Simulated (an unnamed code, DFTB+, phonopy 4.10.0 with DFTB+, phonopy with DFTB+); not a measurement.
# Na2PdC2 (P-3m1): cheap methods against DFT phonons, part 3 of 4

Aim: how near do cheap force models come to DFT for the phonons of Na2PdC2 (P-3m1)?

unnamed code; DFT PBEsol, scalar-relativistic, plane waves, PAW (first level; the others are named where they enter).

So far, highest frequency (cm⁻¹): step 5 (linear response in the unnamed code) 1853.

## 8. Force constants by phonopy, DFTB+ GFN1-xTB

Level of this step: GFN1-xTB tight binding, periodic (phonopy 4.10.0 with DFTB+).

Forces over shifts give the constants, symmetry fills in the rest, and the drift of the forces is removed so that the acoustic modes vanish at Γ. Only wavevectors that fit the supercell are exact.

phonons.py reads:

```python
import numpy as np
import phonopy

ph = phonopy.load('phonopy_disp.yaml', produce_fc=False, is_nac=False)
f = np.load('forces.npy')
ph.forces = f - f.mean(axis=1, keepdims=True)
ph.produce_force_constants()
ph.symmetrize_force_constants()
ph.run_mesh([3, 3, 2], is_gamma_center=True)
m = ph.get_mesh_dict()
for q, w, x in zip(m['qpoints'], m['weights'], m['frequencies']):
    print('q', np.round(q, 4), 'weight', w, 'THz', np.round(x, 3))
ph.run_mesh([15, 15, 15], is_gamma_center=True)
ph.run_thermal_properties(temperatures=[100, 300], cutoff_frequency=0.05)
for t, F, S, C in zip(*ph.thermal_properties.thermal_properties):
    print(f'T {t:.0f} K  F {F:.3f} kJ/mol  S {S:.3f} J/K/mol  Cv {C:.3f} J/K/mol')
```

Started as:

```bash
> python phonons.py
```

Output:

```text
<dir> DeprecationWarning: get_mesh_dict() is deprecated. Use the mesh property to access the Mesh result object; its qpoints, weights, frequencies, eigenvectors, and group_velocities attributes replace the dict keys.
  m = ph.get_mesh_dict()
q [0. 0. 0.] weight 1 THz [ 0.     0.     0.     3.381  3.381  3.919  4.173  4.691  4.691  7.904
  7.904  8.99   8.99  16.644 61.484]
q [0.3333 0.     0.    ] weight 6 THz [ 2.002  2.468  2.958  3.832  4.176  4.482  4.655  4.988  5.383  7.201
  7.379  8.785  8.842 16.539 61.483]
q [0.3333 0.3333 0.    ] weight 2 THz [ 2.358  2.743  2.743  3.889  3.889  4.293  4.293  4.918  5.382  7.528
  7.528  8.895  8.895 16.481 61.48 ]
q [ 0.   0.  -0.5] weight 1 THz [-7.682 -7.629  0.645  0.645  3.468  3.468  4.994  4.994  6.875  7.252
  7.252 10.039 10.039 14.907 61.723]
q [ 0.3333  0.     -0.5   ] weight 6 THz [-7.801 -7.74   2.153  2.833  4.274  4.771  5.003  5.042  6.567  7.024
  7.167  9.75   9.905 14.807 61.694]
q [ 0.3333  0.3333 -0.5   ] weight 2 THz [-7.803 -7.803  2.597  2.597  4.525  4.525  4.979  5.     6.893  7.071
  7.071  9.837  9.837 14.758 61.682]
T 100 K  F 26.617 kJ/mol  S 39.869 J/K/mol  Cv 57.223 J/K/mol
T 300 K  F 9.072 kJ/mol  S 126.642 J/K/mol  Cv 94.708 J/K/mol
```

Numbers from this step:

```
share of modes beyond 3i cm⁻¹ on the dense interpolated mesh       : 0.0973
lowest frequency on the path                                       : -261.2 cm⁻¹
highest optical zone-centre mode (no LO-TO term)                   : 2051 cm⁻¹
lowest optical zone-centre mode                                    : 112.8 cm⁻¹
lowest mode on the q mesh (acoustic ones at the zone centre apart) : -260.3 cm⁻¹
```

No LO-TO term; unit eigenvectors of the mass-weighted matrix. Modes at Γ, with each element's share of the kinetic energy:

```tsv
mode	frequency (cm⁻¹)	Na %	Pd %	C %
1	0.0	26	60	14
2	0.0	26	60	14
3	0.0	26	60	14
4	112.8	73	0	27
5	112.8	73	0	27
6	130.7	74	23	3
7	139.2	100	0	0
8	156.5	64	34	2
9	156.5	64	34	2
10	263.6	27	0	73
11	263.6	27	0	73
12	299.9	10	5	85
13	299.9	10	5	85
14	555.2	0	17	83
15	2050.9	0	0	100
```

Displacements in mode 5 (112.8 cm⁻¹), the largest set to 1:
```
Na1 -0.17  1.00  0.00
Na2  0.17 -1.00  0.00
Pd3  0.00  0.00  0.00
C4  -0.14  0.85  0.00
C5   0.14 -0.85  0.00
```

Displacements in mode 15 (2050.9 cm⁻¹), the largest set to 1:
```
Na1  0.00  0.00  0.00
Na2  0.00  0.00  0.00
Pd3  0.00  0.00  0.00
C4   0.00  0.00 -1.00
C5   0.00  0.00  1.00
```

Frequencies (cm⁻¹) at each irreducible wavevector; negative means imaginary. Frequencies by wavevector:

```tsv
q (fractions)	star	mode 1	mode 2	mode 3	mode 4	mode 13	mode 14	mode 15
0 0 0	1	0	0	0	112.8	299.9	555.2	2051
0.3333 0 0	6	66.79	82.31	98.67	127.8	294.9	551.7	2051
0.3333 0.3333 0	2	78.66	91.51	91.51	129.7	296.7	549.7	2051
0 0 -0.5	1	-256.3	-254.5	21.51	21.51	334.9	497.2	2059
0.3333 0 -0.5	6	-260.2	-258.2	71.8	94.51	330.4	493.9	2058
0.3333 0.3333 -0.5	2	-260.3	-260.3	86.63	86.63	328.1	492.3	2057
```

Phonopy, no LO-TO term. Phonon branches along the path, in cm⁻¹:

```tsv
point	branch 1	branch 2	branch 3	branch 4	branch 12	branch 13	branch 14	branch 15
Γ	0	0	0	113	300	300	555	2051
halfway	52	68	93	129	293	296	553	2051
M	79	95	101	126	290	303	550	2051
halfway	78	90	99	127	290	302	550	2051
K	79	92	92	130	297	297	550	2051
halfway	55	79	97	129	293	294	552	2051
Γ	0	0	0	113	300	300	555	2051
halfway	-165	-151	20	20	320	320	530	2055
A	-256	-254	22	22	335	335	497	2059
halfway	-259	-257	59	86	326	332	495	2058
L	-261	-259	83	99	329	329	493	2058
halfway	-261	-260	82	96	327	329	492	2058
H	-260	-260	87	87	328	328	492	2058
halfway	-260	-258	67	90	326	329	494	2058
A	-256	-254	22	22	335	335	497	2059
jump to L	-261	-259	83	99	329	329	493	2058
halfway	-163	-159	89	104	312	317	525	2054
M	79	95	101	126	290	303	550	2051
jump to H	-260	-260	87	87	328	328	492	2058
halfway	-161	-161	92	92	314	314	524	2054
K	79	92	92	130	297	297	550	2051
```

The phonon density of states has structure finer than the step of the table below, so its rows give means over 100 cm⁻¹, whole bins alone (the curve runs from -268 to 2130 cm⁻¹). Peaks (cm⁻¹: height): C 154.4: 0.0071, 244.9: 0.0333, 320.3: 0.0332, 531.5: 0.0117, 2055.0: 0.0230; Na -237.8: 0.0124, 154.4: 0.0642; Pd 94.0: 0.0314.

Phonopy on the run's constants, 15x15x11 mesh, Gaussian sigma 17.1 cm-1. Phonon density of states against wavenumber; means over each step; values in 1/cm⁻¹/cell:

```tsv
wavenumber (cm⁻¹)	C	Na	Pd
-200	2.4e-5	0.00783	1.4e-5
-100	3.1e-5	0.00374	6.6e-5
0	2.8e-4	8.2e-4	0.00206
100	0.00333	0.0182	0.0194
200	0.0134	0.0247	0.00655
300	0.0230	0.00189	8.9e-4
400	8.7e-4	3.0e-5	3.1e-5
500	0.00736	7.0e-6	6.6e-4
600	0.00166	5.9e-7	2.9e-4
700	0	0	0
800	0	0	0
900	0	0	0
1000	0	0	0
1100	0	0	0
1200	0	0	0
1300	0	0	0
1400	0	0	0
1500	0	0	0
1600	0	0	0
1700	0	0	0
1800	0	0	0
1900	0	0	0
2000	0.00415	0	0
```

The thermal lines of the log leave the imaginary modes out and are not taken as results.

The top of the spectrum, reached at another wavevector, goes from 1853 cm⁻¹ in the first level to 2059 cm⁻¹ in the same cell, which was relaxed with PBEsol and not with GFN1-xTB. An imaginary mode of 260i cm⁻¹ appears.

## 9. The two compared: unnamed-code PBEsol and DFTB+ GFN1-xTB

Modes are matched by rank at each shared wavevector, so modes of unlike symmetry can be paired where their order differs.

Worked out from the results:

```yaml
root_mean_square_difference: 112.7 cm⁻¹
largest_difference: 326.5 cm⁻¹
```

The 12 of 87 modes that differ most. Frequencies side by side:

```tsv
q (reciprocal lattice)	mode	unnamed-code PBEsol (cm⁻¹)	DFTB+ GFN1-xTB (cm⁻¹)
0 0 0	15	1853	2051
0 0 -0.5	1	47.39	-256.3
0 0 -0.5	2	47.39	-254.5
0 0 -0.5	15	1836	2059
0 0.3333 0	15	1849	2051
0 0.3333 -0.5	1	36.67	-260.2
0 0.3333 -0.5	2	64.48	-258.2
0 0.3333 -0.5	15	1823	2058
0.3333 0.3333 0	15	1847	2051
0.3333 0.3333 -0.5	1	66.24	-260.3
0.3333 0.3333 -0.5	2	66.24	-260.3
0.3333 0.3333 -0.5	15	1818	2057
```

Differences on the mesh leave out the acoustic modes at Γ and count each listed wavevector once.

The largest difference on the solved modes is 326.5 cm⁻¹, 18 % of the first level's highest frequency, between 66 and 260i cm⁻¹ as paired by rank.

## 10. The level's own cell, DFTB+ GFN1-xTB

A level has its own equilibrium cell, which is sought here; levels that aren't relaxed below take the first one's cell. 

relax.py reads:

```python
import os
import numpy as np
from ase.io import read, write
from ase.units import Rydberg
from ase.calculators.dftb import Dftb
from ase.constraints import FixSymmetry
from ase.optimize import BFGS
from ase.filters import FrechetCellFilter

def calculator(label):
    return Dftb(label=label, directory=label, kpts={'size': (6, 6, 6), 'gamma': True}, Hamiltonian_='xTB', Hamiltonian_Method='GFN1-xTB', Hamiltonian_SCCTolerance=1e-8, Hamiltonian_MaxSCCIterations=200, Hamiltonian_Filling='Fermi { Temperature [K] = 300 }', Hamiltonian_Mixer='Broyden { MixingParameter = 0.1 }')

atoms = read('POSCAR')
atoms.set_constraint(FixSymmetry(atoms))
atoms.calc = calculator('relax')
opt = BFGS(FrechetCellFilter(atoms), trajectory='relax.traj')
if not opt.run(fmax=0.002, steps=60):
    raise RuntimeError('relaxation not converged')
print('cell', atoms.cell.cellpar().round(4), 'volume per atom', round(atoms.get_volume() / len(atoms), 4))
atoms.set_constraint()
if not os.environ.get('OMPI_COMM_WORLD_RANK', '0').strip('0'):
    write('POSCAR_relaxed', atoms, format='vasp', direct=True, parallel=False)
```

POSCAR reads:

```
Na Pd C 
 1.0000000000000000
     4.4530861110468418   -0.0000000000288563   -0.0000000000000000
    -2.2265430554984307    3.8564856974206450    0.0000000000000000
    -0.0000000000000000   -0.0000000000000000    5.2156466854640744
 Na  Pd  C  
   2   1   2
Direct
  0.3333333333333333  0.6666666666666666  0.7196088854391467
  0.6666666666666667  0.3333333333333334  0.2803911145608532
 -0.0000000000000000 -0.0000000000000000 -0.0000000000000000
 -0.0000000000000000 -0.0000000000000000  0.6214885456974489
 -0.0000000000000000 -0.0000000000000000  0.3785114543025510
```

Started as:

```bash
> OMP_NUM_THREADS=2 python relax.py
```

Output:

```text
[clock times left out]
Step          Energy          fmax
BFGS:    0     -252.726135        2.659227
BFGS:    1     -252.668508        4.755167
BFGS:    2     -252.772585        0.385333
[...]
BFGS:   18     -252.829938        0.021300
BFGS:   19     -252.829942        0.001168
cell [  4.3877   4.3877   5.3543  90.      90.     120.    ] volume per atom 17.8542
```

The steps of the relaxation:

```tsv
step	energy less that of the first step (eV)	largest force (eV/Å)	volume (Å³)
1	0.0000	2.6592	89.57
2	0.0576	4.7576	89.42
3	-0.0464	0.3850	89.50
4	-0.0505	0.1088	89.49
5	-0.0698	0.9257	89.41
6	-0.0852	1.2631	89.35
7	-0.0957	0.7018	89.30
8	-0.0987	0.0880	89.27
9	-0.0989	0.0668	89.26
10	-0.0994	0.1394	89.21
11	-0.1002	0.2614	89.10
12	-0.1014	0.3135	88.91
13	-0.1024	0.2076	88.75
14	-0.1028	0.0445	88.74
15	-0.1030	0.0525	88.80
16	-0.1033	0.1184	88.91
17	-0.1036	0.1408	89.10
18	-0.1038	0.0844	89.26
19	-0.1038	0.0207	89.29
20	-0.1038	0.0011	89.27
```

```tsv
conventional cell, symmetrised	before	after	change
a (Å)	4.453	4.388	-1.5 %
b (Å)	4.453	4.388	-1.5 %
c (Å)	5.216	5.354	+2.7 %
volume (Å³/atom)	17.91	17.85	-0.3 %
```

The atoms that moved most (Å, as changes of fractional coordinates times the final cell):

```tsv
atom	dx	dy	dz	length
Na1	0.000	0.000	0.116	0.116
Na2	0.000	0.000	-0.116	0.116
C5	0.000	0.000	0.031	0.031
C4	0.000	0.000	-0.031	0.031
```

Final coordinates:

```cif
data_structure
_symmetry_space_group_name_H-M 'P 1'
_symmetry_Int_Tables_number 1
_cell_length_a 4.3877
_cell_length_b 4.3877
_cell_length_c 5.3543
_cell_angle_alpha 90.000
_cell_angle_beta 90.000
_cell_angle_gamma 120.000
_cell_volume 89.27
loop_
_atom_site_label
_atom_site_type_symbol
_atom_site_fract_x
_atom_site_fract_y
_atom_site_fract_z
_atom_site_occupancy
Na1 Na 0.33333 0.66667 0.74119 1
Na2 Na 0.66667 0.33333 0.25881 1
Pd3 Pd 0.00000 0.00000 0.00000 1
C4 C 0.00000 0.00000 0.61564 1
C5 C 0.00000 0.00000 0.38436 1
```

Numbers from this step:

```yaml
volume_per_atom: 17.85 Å³
```

Its volume is 0.3 % below that of the first level.

## 11. Displaced cells, DFTB+ GFN1-xTB (own cell)

forces.py reads:

```python
import os
import numpy as np
from ase.io import read, write
from ase.units import Rydberg
from ase.calculators.dftb import Dftb
from glob import glob

def calculator(label):
    return Dftb(label=label, directory=label, kpts={'size': (2, 2, 3), 'gamma': True}, Hamiltonian_='xTB', Hamiltonian_Method='GFN1-xTB', Hamiltonian_SCCTolerance=1e-8, Hamiltonian_MaxSCCIterations=200, Hamiltonian_Filling='Fermi { Temperature [K] = 300 }', Hamiltonian_Mixer='Broyden { MixingParameter = 0.1 }')

forces = []
for name in sorted(glob('POSCAR-*')):
    atoms = read(name, format='vasp')
    atoms.calc = calculator(name.replace('POSCAR', 'disp'))
    forces.append(atoms.get_forces())
    print(name, 'energy', round(atoms.get_potential_energy(), 6), 'eV  largest force', round(float(abs(forces[-1]).max()), 5), 'eV/A', flush=True)
np.save('forces.npy', np.array(forces))
```

POSCAR reads:

```
Na Pd C 
 1.0000000000000000
     4.3876993242676496    0.0000000000000000    0.0000000000000000
    -2.1938496871338256    3.7998590645498447    0.0000000000000000
     0.0000000000000000    0.0000000000000000    5.3543475999999997
 Na  Pd  C  
   2   1   2
Direct
  0.3333333333333333  0.6666666666666666  0.7411942000000000
  0.6666666666666666  0.3333333333333333  0.2588058000000000
  0.0000000000000000  0.0000000000000000  0.0000000000000000
  0.0000000000000000  0.0000000000000000  0.6156374999999999
  0.0000000000000000  0.0000000000000000  0.3843625000000000
```

displace.py reads:

```python
import phonopy
from phonopy.interface.calculator import read_crystal_structure, write_supercells_with_displacements
cell, info = read_crystal_structure('POSCAR', interface_mode='vasp')
ph = phonopy.Phonopy(cell, supercell_matrix=[3, 3, 2], primitive_matrix='P')
ph.generate_displacements(distance=0.01)
write_supercells_with_displacements('vasp', ph.supercell, ph.supercells_with_displacements)
ph.save('phonopy_disp.yaml')
print(len(ph.supercells_with_displacements), 'displaced supercells of', len(ph.supercell), 'atoms')
```

Started as:

```bash
> python displace.py
> OMP_NUM_THREADS=2 python forces.py
```

Output:

```text
POSCAR-001 energy -4550.93884 eV  largest force 0.0241 eV/A
POSCAR-002 energy -4550.938843 eV  largest force 0.0234 eV/A
POSCAR-003 energy -4550.938445 eV  largest force 0.10019 eV/A
POSCAR-004 energy -4550.937004 eV  largest force 0.58066 eV/A
POSCAR-005 energy -4550.936968 eV  largest force 0.60075 eV/A
```

The largest force components lie between 0.023 and 0.60 eV/Å.

## 12. From forces to phonons, DFTB+ GFN1-xTB (own cell)

phonons.py is that of step 8.

Started as:

```bash
> python phonons.py
```

Output:

```text
<dir> DeprecationWarning: get_mesh_dict() is deprecated. Use the mesh property to access the Mesh result object; its qpoints, weights, frequencies, eigenvectors, and group_velocities attributes replace the dict keys.
  m = ph.get_mesh_dict()
q [0. 0. 0.] weight 1 THz [-0.    -0.     0.     2.592  3.333  4.819  4.819  5.851  5.851  8.592
  8.592  8.627  8.627 13.47  60.419]
q [0.3333 0.     0.    ] weight 6 THz [ 1.826  2.682  2.707  2.915  4.006  5.346  5.635  5.72   6.023  8.186
  8.284  8.438  8.565 13.342 60.42 ]
q [0.3333 0.3333 0.    ] weight 2 THz [ 2.344  2.772  2.772  3.289  3.289  5.325  5.477  5.477  5.984  8.233
  8.233  8.694  8.694 13.275 60.419]
q [ 0.   0.  -0.5] weight 1 THz [ 1.007  1.007  3.477  3.5    4.064  4.064  6.     6.     6.076  7.509
  7.509 10.222 10.222 12.128 60.681]
q [ 0.3333  0.     -0.5   ] weight 6 THz [ 2.814  2.845  3.239  3.74   4.961  5.533  5.718  5.72   6.136  7.086
  7.096  9.966 10.067 11.931 60.665]
q [ 0.3333  0.3333 -0.5   ] weight 2 THz [ 2.833  2.833  3.134  3.134  5.323  5.323  5.508  5.535  6.145  7.316
  7.316 10.086 10.086 11.858 60.657]
T 100 K  F 27.565 kJ/mol  S 41.914 J/K/mol  Cv 63.665 J/K/mol
T 300 K  F 8.434 kJ/mol  S 139.424 J/K/mol  Cv 106.282 J/K/mol
```

Worked out from the results:

* share of modes beyond 3i cm⁻¹ on the dense interpolated mesh: 0
* mean frequency: 323.5 cm⁻¹
* Debye temperature (second moment): 1049 K
* logarithmic mean frequency: 210.5 cm⁻¹
* lowest frequency on the path: 0 cm⁻¹
* highest optical zone-centre mode (no LO-TO term): 2015 cm⁻¹
* lowest optical zone-centre mode: 86.45 cm⁻¹
* lowest mode on the q mesh (acoustic ones at the zone centre apart): 33.6 cm⁻¹
* zero-point energy per atom: 60.17 meV
* heat capacity at 300 K: 21.25 J/(mol atoms K)
* vibrational entropy at 300 K: 28.04 J/(mol atoms K)

No LO-TO term; unit eigenvectors of the mass-weighted matrix. The modes at Γ (shares of kinetic energy by element, %):

```tsv
mode	frequency (cm⁻¹)	Na %	Pd %	C %
1	0.0	26	60	14
2	0.0	26	60	14
3	0.0	26	60	14
4	86.4	74	20	6
5	111.2	100	0	0
6	160.7	81	0	19
7	160.7	81	0	19
8	195.2	63	35	2
9	195.2	63	35	2
10	286.6	11	5	84
11	286.6	11	5	84
12	287.7	19	0	81
13	287.7	19	0	81
14	449.3	0	19	81
15	2015.4	0	0	100
```

Frequencies (cm⁻¹) at each irreducible wavevector; negative means imaginary. Frequencies by wavevector:

```tsv
q (fractions)	star	mode 1	mode 2	mode 3	mode 4	mode 13	mode 14	mode 15
0 0 0	1	0	0	0	86.45	287.8	449.3	2015
0.3333 0 0	6	60.91	89.45	90.29	97.23	285.7	445	2015
0.3333 0.3333 0	2	78.18	92.45	92.45	109.7	290	442.8	2015
0 0 -0.5	1	33.6	33.6	116	116.8	341	404.6	2024
0.3333 0 -0.5	6	93.87	94.91	108	124.8	335.8	398	2024
0.3333 0.3333 -0.5	2	94.52	94.52	104.5	104.5	336.4	395.5	2023
```

Phonopy, no LO-TO term. Phonon branches along the path, in cm⁻¹:

```tsv
point	branch 1	branch 2	branch 3	branch 4	branch 12	branch 13	branch 14	branch 15
Γ	0	0	0	86	288	288	449	2015
halfway	46	79	89	92	284	284	446	2015
M	74	87	92	114	283	293	444	2015
halfway	76	89	93	112	286	292	443	2015
K	78	92	92	110	290	290	443	2015
halfway	54	87	91	92	282	284	446	2015
Γ	0	0	0	86	288	288	449	2015
halfway	23	23	89	117	324	324	430	2020
A	34	34	116	117	341	341	405	2024
halfway	79	93	110	126	333	338	400	2024
L	95	107	110	110	334	336	396	2023
halfway	96	101	105	109	334	337	396	2023
H	94	94	104	104	336	336	396	2023
halfway	86	95	109	126	333	336	399	2024
A	34	34	116	117	341	341	405	2024
jump to L	95	107	110	110	334	336	396	2023
halfway	91	98	112	118	316	321	423	2019
M	74	87	92	114	283	293	444	2015
jump to H	94	94	104	104	336	336	396	2023
halfway	95	95	106	106	320	320	422	2019
K	78	92	92	110	290	290	443	2015
```

The phonon density of states has structure finer than the step of the table below, so its rows give means over 100 cm⁻¹, whole bins alone (the curve runs from -10 to 2095 cm⁻¹). Peaks (cm⁻¹: height): C 254.7: 0.0326, 320.9: 0.0321, 426.8: 0.0141, 2015.2: 0.0251; Na 95.9: 0.0428, 188.6: 0.0722; Pd 109.1: 0.0316, 188.6: 0.0132.

Phonopy on the run's constants, 15x15x11 mesh, Gaussian sigma 15.0 cm-1. The phonon density of states by wavenumber; means over each step; values in 1/cm⁻¹/cell:

```tsv
wavenumber (cm⁻¹)	C	Na	Pd
100	0.00216	0.0230	0.0200
200	0.0108	0.0341	0.00722
300	0.0268	0.00231	5.2e-4
400	0.00902	4.6e-5	8.9e-4
500	0.00112	9.9e-7	2.3e-4
600	0	0	0
700	0	0	0
800	0	0	0
900	0	0	0
1000	0	0	0
1100	0	0	0
1200	0	0	0
1300	0	0	0
1400	0	0	0
1500	0	0	0
1600	0	0	0
1700	0	0	0
1800	0	0	0
1900	1.0e-7	0	0
2000	0.00959	0	0
```

Harmonic thermodynamic functions per atom, summed over the density of states scaled to three modes an atom; melting is ignored. Thermodynamic functions:

```tsv
T (K)	F_vib (meV/atom)	S (J/mol-atom/K)	C_V (J/mol-atom/K)
0	60.17	0	0
50	59.82	2.403	5.289
100	57.02	8.546	12.73
200	42.05	19.8	19.18
300	17.03	28.04	21.25
400	-15.39	34.29	22.14
500	-53.62	39.29	22.67
600	-96.55	43.46	23.04
700	-143.5	47.03	23.34
800	-193.9	50.16	23.58
900	-247.3	52.95	23.78
1000	-303.6	55.47	23.94
```

The top of the spectrum, reached at another wavevector, goes from 1853 cm⁻¹ in the first level to 2024 cm⁻¹, in a cell 0.3 % smaller.

## 13. The two compared: unnamed-code PBEsol and DFTB+ GFN1-xTB (own cell)

Modes are paired by rank here, not by symmetry.

Worked out from the results:

- root-mean-square difference: 77.26 cm⁻¹
- largest difference: 207.4 cm⁻¹

The 12 of 87 modes that differ most. Frequencies side by side:

```tsv
q (reciprocal lattice)	mode	unnamed-code PBEsol (cm⁻¹)	DFTB+ GFN1-xTB (own cell) (cm⁻¹)
0 0 0	15	1853	2015
0 0 -0.5	14	602.8	404.6
0 0 -0.5	15	1836	2024
0 0.3333 0	15	1849	2015
0 0.3333 -0.5	12	462.1	332.4
0 0.3333 -0.5	13	463.2	335.8
0 0.3333 -0.5	14	602.8	398
0 0.3333 -0.5	15	1823	2024
0.3333 0.3333 0	15	1847	2015
0.3333 0.3333 -0.5	12	463	336.4
0.3333 0.3333 -0.5	14	602.9	395.5
0.3333 0.3333 -0.5	15	1818	2023
```

Differences on the mesh leave out the acoustic modes at Γ and count each listed wavevector once.

The largest difference on the solved modes is 207.4 cm⁻¹, 11 % of the first level's highest frequency, between 603 and 396 cm⁻¹ as paired by rank.

[end of part 3 of 4]

[Host names and launcher messages were left out of these logs when they were recorded.]

[Logs are printed without paths, hosts, clocks, repeated set-up lines and the standing remarks that a program may print on its own settings, such as how far it seeks lower states.]

[Hosts, paths, dates, database ids (printed as entryN), source tags and the programs' standing remarks are cut or masked in the printed files.]
